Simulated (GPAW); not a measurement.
The La L₃ edge of atom 2 in Ba2LaTaO6 (R-3), with 6 O at 2.40 Å (octahedral, site symmetry -3), was computed in 2 ways: full core hole (charged cell) and no core hole. Program and functional: GPAW, LDA, without spin-orbit coupling, Gaussian full width 3.41 eV up to 4 eV, rising linearly to 3.5 eV at 25 eV; cells of 10 atoms.

Each run is counted from its own lowest empty level or Fermi level and scaled to a mean of 1 over its first 20 eV.

```
E (eV)  run 1  run 2
  -2.0   0.20   0.06
  -1.4   0.42   0.13
  -0.8   0.76   0.24
  -0.2   1.19   0.42
   0.4   1.62   0.64
   1.0   1.94   0.90
   1.6   2.10   1.13
   2.2   2.13   1.30
   2.8   2.11   1.40
   3.4   2.12   1.46
   4.0   2.14   1.55
   4.6   2.12   1.67
   5.2   1.98   1.80
   5.8   1.73   1.90
   6.4   1.41   1.91
   7.0   1.10   1.83
   7.6   0.84   1.68
   8.2   0.66   1.47
   8.8   0.53   1.23
   9.4   0.44   1.00
  10.0   0.39   0.81
  10.6   0.37   0.68
  11.2   0.38   0.63
  11.8   0.42   0.61
  12.4   0.46   0.61
  13.0   0.49   0.61
  13.6   0.51   0.59
  14.2   0.52   0.57
  14.8   0.51   0.55
  15.4   0.50   0.54
  16.0   0.49   0.54
  16.6   0.50   0.55
  17.2   0.50   0.56
  17.8   0.51   0.57
  18.4   0.51   0.57
  19.0   0.51   0.57
  19.6   0.50   0.57
  20.2   0.51   0.58
  20.8   0.51   0.58
  21.4   0.52   0.58
  22.0   0.52   0.58
  22.6   0.52   0.57
  23.2   0.51   0.54
  23.8   0.48   0.51
  24.4   0.46   0.47
  25.0   0.44   0.45
  25.6   0.42   0.44
  26.2   0.42   0.43
  26.8   0.43   0.45
  27.4   0.45   0.48
  28.0   0.49   0.51
  28.6   0.53   0.56
  29.2   0.59   0.60
  29.8   0.65   0.65
  30.4   0.70   0.70
  31.0   0.76   0.74
  31.6   0.80   0.78
```

**Question.** Which run is which?

Run 1: full core hole (charged cell) (area from −2 to 6 eV 13.3, main maxima 4.2 eV (2.14) and 22.2 eV (0.52)). Run 2: no core hole (area from −2 to 6 eV 8.6, main maxima 6.2 eV (1.91) and 21.4 eV (0.58)). With each curve scaled to its own mean, the area from −2 to 6 eV with the hole is 13.3 against 8.6, and the centre of weight from −1 to 20 eV moves by -1.6 eV: the hole pulls the absorber's empty states down.

Measured cost of the runs behind these results (GPAW, LDA, Ba2LaTaO6, 10 atoms, cutoff 500 eV), all on 4 MPI ranks of AMD EPYC 9R14 (Zen 4), shared host:

| run | k-mesh | spectrum's k-mesh | empty bands | core hole | wall time |
| --- | --- | --- | --- | --- | --- |
| SCF | 5×5×5 | – | – | – | 53 s |
| core-level spectrum | 5×5×5 | 4×4×4 | 112 | – | 95 s |
| core-level spectrum | 4×4×4 | 4×4×4 | 112 | FCH | 82 s |

[Banner, clock and machine lines of the logs are left out without a mark of their own.]

[Logs are printed without paths, hosts, clocks, repeated set-up lines and the standing remarks that a program may print on its own settings, such as how far it seeks lower states.]

[Hosts, paths, dates, database ids (printed as entryN), source tags and the programs' standing remarks are cut or masked in the printed files.]

[Lists of maxima count a maximum above −3 eV only where it reaches 4 % of the highest in the window and stands out from its surroundings by 2 % of it (1.5 % where it reaches 55 %); shoulders and weaker maxima are passed over, and of the rest the first, up to two pre-edge ones and the few strongest are named.]
